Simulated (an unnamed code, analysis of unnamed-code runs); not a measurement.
# The vacancy V_Ga in Ga2O3 (R-3c) at charge 0

Aim: the structure, spin and electronic states of V_Ga in Ga2O3 (R-3c) with charge 0. The model is a cell of 80 host atoms with 1 Ga taken out.

Calculated with the unnamed code; plane-wave PAW DFT, PBE; relaxation and single points of a defect supercell.

### Step 1. The structure

The cell holds 79 atoms: 31 Ga and 48 O. Its edges and angles: a = 10.798 Å, b = 10.798 Å, c = 10.798 Å, α = 55.9°, β = 55.9°, γ = 55.9°. It derives from Ga2O3 (space group R-3c). Nearest the centre at fractional (0.572, 0.572, 0.572): O35 at 1.95 Å, O66 at 1.95 Å, O57 at 1.95 Å, O39 at 2.10 Å, O68 at 2.10 Å, O60 at 2.10 Å, Ga73 at 2.88 Å, Ga11 at 2.98 Å.

As a file:

```xyz
79
Lattice="5.0580 2.9202 9.0826 -5.0580 2.9202 9.0826 0.0000 -5.8404 9.0826" Properties=species:S:1:pos:R:3 pbc="T T T"
Ga    0.0000    0.0000   11.6599
Ga    0.0000    0.0000    8.7760
Ga    0.0000    0.0000    1.9640
Ga    0.0000    0.0000    4.8480
O     0.7665    1.5925    5.6766
O     0.9959   -1.4601    5.6766
O    -1.7624   -0.1324    5.6766
O    -0.7665   -1.5925    7.9473
O     1.7624    0.1324    7.9473
O    -0.9959    1.4601    7.9473
Ga    0.0000   -2.9202   16.2012
Ga    0.0000   -2.9202   13.3173
Ga    0.0000   -2.9202    6.5053
Ga    0.0000   -2.9202    9.3893
O     0.7665   -1.3277   10.2179
O     0.9959   -4.3803   10.2179
O    -1.7624   -3.0526   10.2179
O    -0.7665   -4.5127   12.4886
O     1.7624   -2.7878   12.4886
O    -0.9959   -1.4601   12.4886
Ga   -2.5290    1.4601   16.2012
Ga   -2.5290    1.4601   13.3173
Ga   -2.5290    1.4601    6.5053
Ga   -2.5290    1.4601    9.3893
O    -1.7624    3.0526   10.2179
O    -1.5331    0.0000   10.2179
O    -4.2914    1.3277   10.2179
O    -3.2955   -0.1324   12.4886
O    -0.7665    1.5925   12.4886
O    -3.5249    2.9202   12.4886
Ga   -2.5290   -1.4601   20.7425
Ga   -2.5290   -1.4601   17.8586
Ga   -2.5290   -1.4601   11.0466
Ga   -2.5290   -1.4601   13.9306
O    -1.7624    0.1324   14.7593
O    -1.5331   -2.9202   14.7593
O    -4.2914   -1.5925   14.7593
O    -3.2955   -3.0526   17.0299
O    -0.7665   -1.3277   17.0299
O    -3.5249    0.0000   17.0299
Ga    2.5290    1.4601   16.2012
Ga    2.5290    1.4601   13.3173
Ga    2.5290    1.4601    6.5053
Ga    2.5290    1.4601    9.3893
O     3.2955    3.0526   10.2179
O     3.5249    0.0000   10.2179
O     0.7665    1.3277   10.2179
O     1.7624   -0.1324   12.4886
O     4.2914    1.5925   12.4886
O     1.5331    2.9202   12.4886
Ga    2.5290   -1.4601   20.7425
Ga    2.5290   -1.4601   17.8586
Ga    2.5290   -1.4601   11.0466
Ga    2.5290   -1.4601   13.9306
O     3.2955    0.1324   14.7593
O     3.5249   -2.9202   14.7593
O     0.7665   -1.5925   14.7593
O     1.7624   -3.0526   17.0299
O     4.2914   -1.3277   17.0299
O     1.5331    0.0000   17.0299
Ga    0.0000    2.9202   20.7425
Ga    0.0000    2.9202   17.8586
Ga    0.0000    2.9202   11.0466
Ga    0.0000    2.9202   13.9306
O     0.7665    4.5127   14.7593
O     0.9959    1.4601   14.7593
O    -1.7624    2.7878   14.7593
O    -0.7665    1.3277   17.0299
O     1.7624    3.0526   17.0299
O    -0.9959    4.3803   17.0299
Ga    0.0000    0.0000   25.2838
Ga    0.0000    0.0000   22.3999
Ga    0.0000    0.0000   18.4719
O     0.7665    1.5925   19.3006
O     0.9959   -1.4601   19.3006
O    -1.7624   -0.1324   19.3006
O    -0.7665   -1.5925   21.5712
O     1.7624    0.1324   21.5712
O    -0.9959    1.4601   21.5712
```

The host's dielectric constants go in as inputs: (4.48, 4.48, 4.34) for the electrons alone, (13.08, 13.08, 18.82) with the ions, from a response run on this crystal (DFPT, PBEsol) at that run's own cell.

The cell's shortest repeat is 10.1 Å.

The total moment is held at 1 μB.

### Step 2. Relaxation, PBE

Each atom starts 0.05 Å or so off its site in a random direction: a symmetric start keeps its symmetry, and would miss off-centre moves and Jahn–Teller distortions. Forces are taken at the zone centre alone. The electron count is odd, so at least one spin is unpaired; this run locks the moment at 1 μB.

File q0_M1.relax_smeared/input.yaml:

```yaml
crystal:
  lattice:
    - [2.52897545, 1.46010467, 4.54130801]
    - [-2.52897545, 1.46010467, 4.54130801]
    - [0.0, -2.92020929, 4.54130802]
  atoms:
    - { symbol: Ga, position: [0.85584135, 0.85584135, 0.85584135] }
    - { symbol: Ga, position: [0.64415865, 0.64415865, 0.64415865] }
    - { symbol: Ga, position: [0.14415865, 0.14415865, 0.14415865] }
    - { symbol: Ga, position: [0.35584135, 0.35584135, 0.35584135] }
    - { symbol: O, position: [0.75, 0.44690031, 0.05309969] }
    - { symbol: O, position: [0.44690031, 0.05309969, 0.75] }
    - { symbol: O, position: [0.05309969, 0.75, 0.44690031] }
    - { symbol: O, position: [0.25, 0.55309969, 0.94690031] }
    - { symbol: O, position: [0.94690031, 0.25, 0.55309969] }
    - { symbol: O, position: [0.55309969, 0.94690031, 0.25] }
  supercell: [2, 2, 2]
  defects: [{ vacancy: 72 }]
basis:
  ecutwfc: 420
  xc_grid: 2
hamiltonian:
  xc: pbe
  pseudopotentials: { kind: paw, paw: { folder: soft_1 } }
kpoints:
  mp_grid: { grid: [1, 1, 1] }
magnetization:
  spin_polarized: true
  initial_magnetization: 1
  spin_locking: { lock_magnetization: hard }
scf:
  occupations: { method: fermi_dirac, width: 0.01 }
  max_iter: 80
output:
  forces: true
  charged_corrections:
    epsilon: [4.48, 4.48, 4.34]
    static_epsilon: [13.08, 13.08, 18.82]
relax:
  f_tol: 0.01
  max_steps: 80
  random_displacement: { amplitude: 0.05, seed: 4985 }
checkpoint:
  write: "../q0_M1.relax_smeared.run"
  compress: false
  write_wavefunctions: true
  write_every: 100000
```

Launch:

```sh
$ dft run input.yaml --threads 4 --pin off --max-ram 11304MiB --backend cpu --events-out ev --progress --plain --runs-dir out
```

Numbers of over 12 decimals in the logs are rounded to 6 here.

The program printed:

```text
[... repeated set-up lines and file paths are left out, and long positions are rounded to six places ...]
Engine: dft, aarch64-unknown-linux-gnu
Pseudopotentials: kind: paw
Pseudopotential: Ga, paw, valence charge 13, recommended cutoff 420 eV (normal), soft_1/Ga.paw
Pseudopotential: O, paw, valence charge 6, recommended cutoff 420 eV (normal), soft_1/O.paw
Functional definition: PBE
  parameter kappa = 0.804
  parameter beta = 0.066725
  exchange = pbe_x(kappa = kappa, mu = beta*pi^2/3)
  correlation = pbe_c(beta = beta)
Crystal: 79 atoms, lattice volume = 804.916 Å³
Basis set: ecut = 420 eV, 15679 PW (Γ), exchange–correlation on 150×150×150 points (8 copies of the dense FFT grid, shifted against one another)
Bands: 425, of which v1, the nominal top of the filled ones, is band 346 counted from 1 (345 counted from 0)
Symmetry: 1 space group operations
k-points: 1
Non-local potential: Ga, projectors of the file, l = 0: 2, l = 1: 2, l = 2: 3, l = 3: 1
Non-local potential: O, projectors of the file, l = 0: 2, l = 1: 2, l = 2: 1
PAW form: soft (Blöchl's): semilocal exchange-correlation on the pseudo side does not see the compensation charge
PAW one-centre angular grid: Ga, 590 points (default); XC on 64 Gauss nodes
PAW one-centre angular grid: O, 110 points (default); XC on 64 Gauss nodes
Initial density: superposition of atomic densities (chi_scale 0.1, normalization cell, long waves kept (reshape's long-wave potential 0.43 eV rms))
Starting moments: Σ|m| = 1 μB on 79 of 79 sites
Initial wavefunctions: pseudopotential atomic-orbital guess
Functional: x = pbe(κ = 0.804, μ = 0.219515), c = pbe(β = 0.066725)
SCF iter   1: F=—  HF=-144542.891981 eV  |F-HF|=—  |Δ(HF+E_count)|=         —  Δρ=6.60e-2 (↑6.17e-2 ↓6.60e-2)  dr2=7.06e1  dr2_m=4.04e-1  M=1.000 μB ∫|m|=1.064 μB  β_m=0.30  ethr=3.10e-3  ⟨swp⟩=5.0  Hψ=2686  notcnv=0  defer=58
preconditioner: auto → Resta (q_TF=auto, 2.660 Å⁻¹)  ε∞=4.4  [insulator: Δε(μ)=0.110 eV  Ē_g=18.575 eV  σ=0.010 eV  W_gap=0.99  n_scr=276 (ndim 8)  ℏωp=34.4 eV  f_vac=0.003  D(μ)=0.82/eV (n_scr^D=0)  ε∞_Penn≈4.4]
spin=Collinear: Resta preconditioning applied to the charge; magnetization (m = ρ↑ − ρ↓) channel mixes plain (no charge-response kernel on spin).
SCF iter   2: F=—  HF=-144534.069648 eV  |F-HF|=—  |Δ(HF+E_count)|=    8.82e0  Δρ=5.02e-2 (↑4.54e-2 ↓5.02e-2)  dr2=4.99e1  dr2_m=5.00e-1  M=1.000 μB ∫|m|=1.088 μB  β_m=0.42  ethr=3.10e-3  ⟨swp⟩=2.5  Hψ=1640  notcnv=0  defer=138
SCF iter   3: F=—  HF=-144529.845709 eV  |F-HF|=—  |Δ(HF+E_count)|=    4.22e0  Δρ=3.74e-2 (↑3.20e-2 ↓3.74e-2)  dr2=3.14e1  dr2_m=2.40e-1  M=1.000 μB ∫|m|=1.109 μB  β_m=0.45  ethr=3.10e-3  ⟨swp⟩=2.5  Hψ=1681  notcnv=0  defer=148
SCF iter   4: F=—  HF=-144525.719109 eV  |F-HF|=—  |Δ(HF+E_count)|=    4.13e0  Δρ=2.52e-2 (↑2.07e-2 ↓2.52e-2)  dr2=1.96e1  dr2_m=2.29e-1  M=1.000 μB ∫|m|=1.199 μB  β_m=0.43  ethr=3.10e-3  ⟨swp⟩=3.0  Hψ=886  notcnv=0  defer=148
SCF iter   5: F=—  HF=-144524.570657 eV  |F-HF|=—  |Δ(HF+E_count)|=    1.15e0  Δρ=2.69e-2 (↑1.97e-2 ↓2.69e-2)  dr2=2.49e1  dr2_m=3.17e-1  M=1.000 μB ∫|m|=1.181 μB  β_m=0.37  ethr=2.84e-3  ⟨swp⟩=2.5  Hψ=1587  notcnv=0  defer=147
SCF iter   6: F=—  HF=-144523.936582 eV  |F-HF|=—  |Δ(HF+E_count)|=   6.34e-1  Δρ=1.80e-2 (↑1.05e-2 ↓1.80e-2)  dr2=8.31e0  dr2_m=2.35e-1  M=1.000 μB ∫|m|=1.375 μB  β_m=0.33  ethr=2.84e-3  ⟨swp⟩=2.0  Hψ=747  notcnv=0  defer=147
SCF iter   7: F=—  HF=-144523.637446 eV  |F-HF|=—  |Δ(HF+E_count)|=   2.99e-1  Δρ=1.11e-2 (↑1.11e-2 ↓1.01e-2)  dr2=3.29e0  dr2_m=2.55e-1  M=1.000 μB ∫|m|=1.899 μB  β_m=0.36  ethr=1.20e-3  ⟨swp⟩=2.0  Hψ=980  notcnv=0  defer=148
SCF iter   8: F=—  HF=-144523.669019 eV  |F-HF|=—  |Δ(HF+E_count)|=   3.16e-2  Δρ=1.39e-2 (↑1.11e-2 ↓1.39e-2)  dr2=4.98e0  dr2_m=3.92e-1  M=1.000 μB ∫|m|=2.075 μB  β_m=0.31  ethr=4.75e-4  ⟨swp⟩=2.0  Hψ=716  notcnv=0  defer=148
SCF iter   9: F=—  HF=-144523.553748 eV  |F-HF|=—  |Δ(HF+E_count)|=   1.15e-1  Δρ=8.79e-3 (↑3.24e-3 ↓8.79e-3)  dr2=8.85e-1  dr2_m=1.92e-1  M=1.000 μB ∫|m|=2.170 μB  β_m=0.13  ethr=4.75e-4  ⟨swp⟩=2.0  Hψ=717  notcnv=0  defer=148
SCF iter  10: F=—  HF=-144523.590375 eV  |F-HF|=—  |Δ(HF+E_count)|=   3.66e-2  Δρ=6.32e-3 (↑6.32e-3 ↓5.92e-3)  dr2=7.45e-1  dr2_m=1.36e-1  M=1.000 μB ∫|m|=2.200 μB  β_m=0.31  ethr=1.28e-4  ⟨swp⟩=3.0  Hψ=723  notcnv=0  defer=148
SCF iter  11: F=—  HF=-144523.744739 eV  |F-HF|=—  |Δ(HF+E_count)|=   1.54e-1  Δρ=1.30e-2 (↑7.06e-3 ↓1.30e-2)  dr2=2.09e0  dr2_m=4.09e-1  M=1.000 μB ∫|m|=2.383 μB  β_m=0.34  ethr=1.08e-4  ⟨swp⟩=2.5  Hψ=1342  notcnv=0  defer=146  recentre
SCF iter  12: F=—  HF=-144523.813867 eV  |F-HF|=—  |Δ(HF+E_count)|=   6.91e-2  Δρ=1.18e-2 (↑1.08e-2 ↓1.18e-2)  dr2=3.80e0  dr2_m=3.13e-1  M=1.000 μB ∫|m|=2.504 μB  β_m=0.22  ethr=1.08e-4  ⟨swp⟩=5.0  Hψ=1344  notcnv=0  defer=146
SCF iter  13: F=—  HF=-144523.759661 eV  |F-HF|=—  |Δ(HF+E_count)|=   5.42e-2  Δρ=1.07e-2 (↑7.05e-3 ↓1.07e-2)  dr2=2.00e0  dr2_m=2.85e-1  M=1.000 μB ∫|m|=2.662 μB  β_m=0.21  ethr=1.08e-4  ⟨swp⟩=4.0  Hψ=1063  notcnv=0  defer=146
SCF iter  14: F=—  HF=-144523.761896 eV  |F-HF|=—  |Δ(HF+E_count)|=   2.24e-3  Δρ=7.16e-3 (↑4.32e-3 ↓7.16e-3)  dr2=8.60e-1  dr2_m=1.16e-1  M=1.000 μB ∫|m|=2.598 μB  β_m=0.27  ethr=1.08e-4  ⟨swp⟩=2.0  Hψ=989  notcnv=0  defer=146
SCF iter  15: F=—  HF=-144523.736209 eV  |F-HF|=—  |Δ(HF+E_count)|=   2.57e-2  Δρ=6.49e-3 (↑5.37e-3 ↓6.49e-3)  dr2=6.95e-1  dr2_m=1.46e-1  M=1.000 μB ∫|m|=2.731 μB  β_m=0.20  ethr=1.08e-4  ⟨swp⟩=1.5  Hψ=709  notcnv=0  defer=146
SCF iter  16: F=—  HF=-144523.744781 eV  |F-HF|=—  |Δ(HF+E_count)|=   8.57e-3  Δρ=4.23e-3 (↑3.08e-3 ↓4.23e-3)  dr2=1.18e-1  dr2_m=7.28e-2  M=1.000 μB ∫|m|=2.756 μB  β_m=0.42  ethr=1.01e-4  ⟨swp⟩=1.5  Hψ=705  notcnv=0  defer=146
SCF iter  17: F=—  HF=-144523.810930 eV  |F-HF|=—  |Δ(HF+E_count)|=   6.61e-2  Δρ=8.65e-3 (↑8.65e-3 ↓5.88e-3)  dr2=1.09e0  dr2_m=2.17e-1  M=1.000 μB ∫|m|=2.851 μB  β_m=0.27  ethr=1.71e-5  ⟨swp⟩=3.5  Hψ=1324  notcnv=0  defer=146  recentre
SCF iter  18: F=—  HF=-144523.774164 eV  |F-HF|=—  |Δ(HF+E_count)|=   3.68e-2  Δρ=4.08e-3 (↑3.14e-3 ↓4.08e-3)  dr2=1.22e-1  dr2_m=6.97e-2  M=1.000 μB ∫|m|=2.803 μB  β_m=0.34  ethr=1.71e-5  ⟨swp⟩=2.5  Hψ=1459  notcnv=0  defer=146
SCF iter  19: F=—  HF=-144523.834185 eV  |F-HF|=—  |Δ(HF+E_count)|=   6.00e-2  Δρ=7.79e-3 (↑7.79e-3 ↓6.35e-3)  dr2=1.05e0  dr2_m=1.73e-1  M=1.000 μB ∫|m|=2.973 μB  β_m=0.26  ethr=1.71e-5  ⟨swp⟩=4.0  Hψ=1375  notcnv=0  defer=146  recentre
[...]
relax step  11: F+E_penalty+E_count = -144526.11568784 eV  Δ(F+E_penalty+E_count) = -1.584e-4 eV  max|allowed force component| = 7.126e-3 eV/Å  Δτ_max = 0.0037 Å  (14 SCF iters, accepted)
relax step  12: F+E_penalty+E_count = -144526.11572877 eV  Δ(F+E_penalty+E_count) = -4.094e-5 eV  max|allowed force component| = 3.757e-3 eV/Å  Δτ_max = 0.0017 Å  (11 SCF iters, accepted)
SCF iter   1: F=—  HF=-144526.115483 eV  |F-HF|=—  |Δ(HF+E_count)|=         —  Δρ=1.56e-4 (↑7.83e-5 ↓1.56e-4)  dr2=2.85e-4  dr2_m=4.25e-5  M=1.000 μB ∫|m|=2.896 μB  β_m=0.30  ethr=5.19e-7  ⟨swp⟩=3.0  Hψ=1382  notcnv=0  defer=138
SCF iter   2: F=—  HF=-144526.115493 eV  |F-HF|=—  |Δ(HF+E_count)|=   1.08e-5  Δρ=2.64e-4 (↑6.11e-5 ↓2.64e-4)  dr2=8.47e-4  dr2_m=1.03e-4  M=1.000 μB ∫|m|=2.895 μB  β_m=0.30  ethr=4.12e-8  ⟨swp⟩=2.0  Hψ=995  notcnv=0  defer=138
SCF iter   3: F=—  HF=-144526.115457 eV  |F-HF|=—  |Δ(HF+E_count)|=   3.67e-5  Δρ=7.80e-5 (↑3.87e-5 ↓7.80e-5)  dr2=6.48e-5  dr2_m=9.19e-6  M=1.000 μB ∫|m|=2.895 μB  β_m=0.33  ethr=4.12e-8  ⟨swp⟩=2.0  Hψ=1095  notcnv=0  defer=138
SCF iter   4: F=—  HF=-144526.115747 eV  |F-HF|=—  |Δ(HF+E_count)|=   2.91e-4  Δρ=5.68e-5 (↑5.68e-5 ↓3.00e-5)  dr2=4.28e-5  dr2_m=5.55e-6  M=1.000 μB ∫|m|=2.896 μB  β_m=0.26  ethr=9.38e-9  ⟨swp⟩=2.0  Hψ=716  notcnv=0  defer=138
SCF iter   5: F=—  HF=-144526.115745 eV  |F-HF|=—  |Δ(HF+E_count)|=   2.07e-6  Δρ=9.66e-6 (↑4.88e-6 ↓9.66e-6)  dr2=1.16e-6  dr2_m=1.82e-7  M=1.000 μB ∫|m|=2.895 μB  β_m=0.26  ethr=6.20e-9  ⟨swp⟩=2.0  Hψ=775  notcnv=0  defer=138
SCF iter   6: F=—  HF=-144526.115745 eV  |F-HF|=—  |Δ(HF+E_count)|=   2.52e-7  Δρ=5.03e-6 (↑5.01e-6 ↓5.03e-6)  dr2=4.47e-7  dr2_m=9.15e-8  M=1.000 μB ∫|m|=2.895 μB  β_m=0.35  ethr=1.67e-10  ⟨swp⟩=2.0  Hψ=1192  notcnv=0  defer=138
SCF iter   7: F=—  HF=-144526.115746 eV  |F-HF|=—  |Δ(HF+E_count)|=   2.21e-7  Δρ=6.51e-6 (↑2.72e-6 ↓6.51e-6)  dr2=6.13e-7  dr2_m=7.62e-8  M=1.000 μB ∫|m|=2.895 μB  β_m=0.32  ethr=6.47e-11  ⟨swp⟩=2.0  Hψ=1346  notcnv=0  defer=138
SCF iter   8: F=—  HF=-144526.115746 eV  |F-HF|=—  |Δ(HF+E_count)|=   4.28e-8  Δρ=3.31e-6 (↑1.53e-6 ↓3.31e-6)  dr2=1.23e-7  dr2_m=2.73e-8  M=1.000 μB ∫|m|=2.895 μB  β_m=0.33  ethr=6.47e-11  ⟨swp⟩=2.0  Hψ=815  notcnv=0  defer=138
iter 9 did not close the SCF: its close was put off for a magnetic moment that had not settled (scf_convergence_deferred on its scf_iter line)
SCF iter   9: F=-144526.115746 eV  HF=-144526.115746 eV  |F-HF|=1.14e-8  |Δ(HF+E_count)|=   4.16e-9  Δρ=1.41e-6 (↑1.10e-6 ↓1.41e-6)  dr2=2.28e-8  dr2_m=7.96e-9  M=1.000 μB ∫|m|=2.895 μB  β_m=0.51  ethr=1.45e-11  ⟨swp⟩=3.0  Hψ=1672  notcnv=0
iter 10 did not close the SCF: its close was put off for a magnetic moment that had not settled (scf_convergence_deferred on its scf_iter line)
SCF iter  10: F=-144526.115746 eV  HF=-144526.115746 eV  |F-HF|=9.52e-9  |Δ(HF+E_count)|=   3.35e-9  Δρ=1.12e-6 (↑6.83e-7 ↓1.12e-6)  dr2=1.43e-8  dr2_m=3.88e-9  M=1.000 μB ∫|m|=2.895 μB  β_m=0.59  ethr=3.30e-12  ⟨swp⟩=1.0  Hψ=1902  notcnv=0
SCF iter  11: F=-144526.115746 eV  HF=-144526.115746 eV  |F-HF|=1.34e-9  |Δ(HF+E_count)|=   1.16e-9  Δρ=3.00e-7 (↑2.65e-7 ↓3.00e-7)  dr2=1.67e-9  dr2_m=2.75e-10  M=1.000 μB ∫|m|=2.895 μB  ethr=2.07e-12  ⟨swp⟩=1.0  Hψ=2217  notcnv=0
SCF 13 converged in 11 iterations: F = -144526.115746 eV  dr2 = 1.67e-9
relax step  13: F+E_penalty+E_count = -144526.11574569 eV  Δ(F+E_penalty+E_count) = -1.691e-5 eV  max|allowed force component| = 2.234e-3 eV/Å  Δτ_max = 0.0006 Å  (11 SCF iters, accepted)
NSCF: frozen V_eff on 1 k-points
the band table was solved once a step of the walk had ended and its energy, with any forces and stress, was formed, with the checks that follow a solve (3112 applications of the Hamiltonian). They found nothing against the state; [...]
SCF converged after 11 iterations
Stability checked in part: among states of this total moment the steps that led to this state did not find it unstable. No probe was made; neither looks for a lower state of another moment (fixed_total_moment; see scf.lower_state_search)
Magnetization: 1.0000 μB (346.0000 up, 345.0000 down)
Absolute magnetization: 2.9060 μB (∫|ρ↑−ρ↓|, with the PAW one-centre terms)
Spin contamination: 0.9942 ħ² per cell (⟨S²⟩ above its minimum at these occupations)
Per-site moments (μB) at R_I (Å): [(-7.59923758179769e-5, 0.804071), (-4.5946622315703394e-5, 0.803493), (-4.577279642534411e-5, 0.799428), [... 76 left out ...]
Free energy (F): -144526.115746 eV
Harris-Foulkes:  -144526.115746 eV  (|F-HF|=1.34e-9)
Internal energy: -144526.114310 eV  (E = F + TS)
E sigma→0 (E₀):  -144526.115028 eV
Entropy (-TS):   -0.001436 eV (-0.018 meV/atom)
Fermi energy:    8.357940 (↑ 8.379952, ↓ 8.357827) eV
--- Per-component energies (eV) ---
  E_band       = -548.061285
  E_kinetic    = 11565.000305
  E_local      = -53235.412291  (includes V_loc(G=0)·N_el)
  E_nonlocal   = -159.884658
  E_hartree    = 31303.994847
  E_xc         = -5341.142484
  E_vxc        = -6058.967293  (∫ρ·V_xc dr)
  E_paw        = -69876.185087  (= ΣΔE_a)
  E_vpaw       = -15266.817555  (= ΣTr[D̂ρ^β])
  E_aug_tail   = 0.030351  (compensation charges beyond the density's cutoff)
  E_ewald      = -58782.515293
  E_smearing   = -0.001436  (= −TS)
  E_closure    = -0.000000  (closes the sum)
  Σ components = -144526.115746   (vs F -144526.115746, Δ=0.00e0)
--- Forces (eV/Å), atoms counted from 1 ---
  atom   1  Ga     0.00019877     0.00036615     0.00097908
  atom   2  Ga    -0.00010976    -0.00152076    -0.00001122
  [... 8 atoms left out ...]
  atom  11  Ga    -0.00062788    -0.00019377    -0.00054047
  [... 9 atoms left out ...]
  atom  21  Ga    -0.00017125     0.00053513    -0.00006701
  [... 13 atoms left out ...]
  atom  35  O      0.00017761    -0.00033599    -0.00047159
  [... 3 atoms left out ...]
  atom  39  O     -0.00045125     0.00134535     0.00086604
  [... 1 atom left out ...]
  atom  41  Ga    -0.00009613    -0.00030156    -0.00039666
  [... 15 atoms left out ...]
  atom  57  O      0.00082359    -0.00012608    -0.00080029
  [... 2 atoms left out ...]
  atom  60  O     -0.00014810    -0.00034699    -0.00010390
  [... 5 atoms left out ...]
  atom  66  O     -0.00136699    -0.00029245    -0.00009911
  [... 1 atom left out ...]
  atom  68  O     -0.00061343    -0.00043694     0.00024016
  [... 4 atoms left out ...]
  atom  73  Ga    -0.00074034     0.00021561     0.00010132
  [... 6 atoms left out ...]
  max |Σ_I F_I| component: 1.30e-5 eV/Å
--- Band table (eV) ---
  k-point 0 ↑: bands = ["-10.4814", "-9.7657", "-9.7258", "-9.7021", [... 417 left out ...] "19.9182", "19.9322", "20.0462", "20.0542"]
  k-point 0 ↓: bands = ["-10.4637", "-9.8093", "-9.6969", "-9.6282", [... 417 left out ...] "19.9329", "19.9373", "20.0537", "20.0588"]
--- Relaxed structure (13 steps of the walk, 12 accepted, 0 SCFs on fresh bases) ---
  F+E_penalty+E_count = -144526.11574569 eV   max|allowed force component| = 2.234e-3 eV/Å
  atoms:
    - { symbol: Ga, position: [0.428307, 0.428196, 0.427837] }
    - { symbol: Ga, position: [0.321270, 0.321105, 0.321659] }
    [... 8 atoms left out ...]
    - { symbol: Ga, position: [0.431082, 0.438346, 0.917319] }
    [... 9 atoms left out ...]
    - { symbol: Ga, position: [0.435352, 0.918254, 0.430160] }
    [... 13 atoms left out ...]
    - { symbol: O, position: [0.357855, 0.743442, 0.519972] }
    [... 3 atoms left out ...]
    - { symbol: O, position: [0.466670, 0.633025, 0.785485] }
    [... 1 atom left out ...]
    - { symbol: Ga, position: [0.916937, 0.430996, 0.437875] }
    [... 15 atoms left out ...]
    - { symbol: O, position: [0.521722, 0.353269, 0.746441] }
    [... 2 atoms left out ...]
    - { symbol: O, position: [0.784772, 0.466375, 0.633252] }
    [... 5 atoms left out ...]
    - { symbol: O, position: [0.744239, 0.522341, 0.355266] }
    [... 1 atom left out ...]
    - { symbol: O, position: [0.632879, 0.786862, 0.465482] }
    [... 4 atoms left out ...]
    - { symbol: Ga, position: [0.671246, 0.669281, 0.672534] }
    [... 6 atoms left out ...]
```

Elapsed: 8.5 min, on 4 threads of Arm Neoverse V1, shared host; peak memory 2.3 GiB.

Step by step:

```csv
step,energy less that of the first step (eV),largest force component (eV/Å)
1,0.0000,2.2204
2,-1.5337,1.1468
3,-2.2494,0.2923
4,-2.2608,0.2943
5,-2.2565,0.6599
6,-2.3099,0.0758
7,-2.3147,0.0536
8,-2.3164,0.0379
9,-2.3172,0.0159
10,-2.3175,0.0104
11,-2.3177,0.0071
12,-2.3177,0.0038
13,-2.3178,0.0022
```

Relaxation step 5 was tried and not accepted.

The atoms that moved most (Å, from the sites as typed, ahead of the random displacement, the mean shift of all atoms taken out):

```csv
atom,dx,dy,dz,length
O57,0.083,-0.213,-0.031,0.231
O66,0.124,0.162,-0.028,0.206
O35,-0.190,0.045,-0.033,0.198
Ga73,0.008,-0.015,-0.187,0.188
O68,-0.014,0.098,0.094,0.137
O39,-0.077,-0.050,0.094,0.131
O60,0.075,-0.046,0.086,0.124
Ga41,-0.073,-0.083,0.020,0.112
```

The largest force component ends at 0.0022 eV/Å, within the tolerance of 0.01 eV/Å. The energy fell by 2.32 eV, counted from the randomly displaced start.

Neighbours of the ideal centre at the end:

```csv
atom,distance (Å)
O35,2.140
O66,2.152
O57,2.173
O60,2.220
O39,2.226
O68,2.236
Ga73,2.696
Ga41,2.888
Ga11,2.891
Ga21,2.901
```

[end of part 1 of 2]

[Logs are printed without paths, hosts, clocks, repeated set-up lines and the standing remarks that a program may print on its own settings, such as how far it seeks lower states.]

[Hosts, paths, dates, database ids (printed as entryN), source tags and the programs' standing remarks are cut or masked in the printed files.]

[A defect's name tells the site on which it was built; relaxed atoms can leave that site.]

[For some hosts the program warned that the k-mesh of the response run may be too coarse for force constants and the static dielectric constant; such warnings are not shown here.]
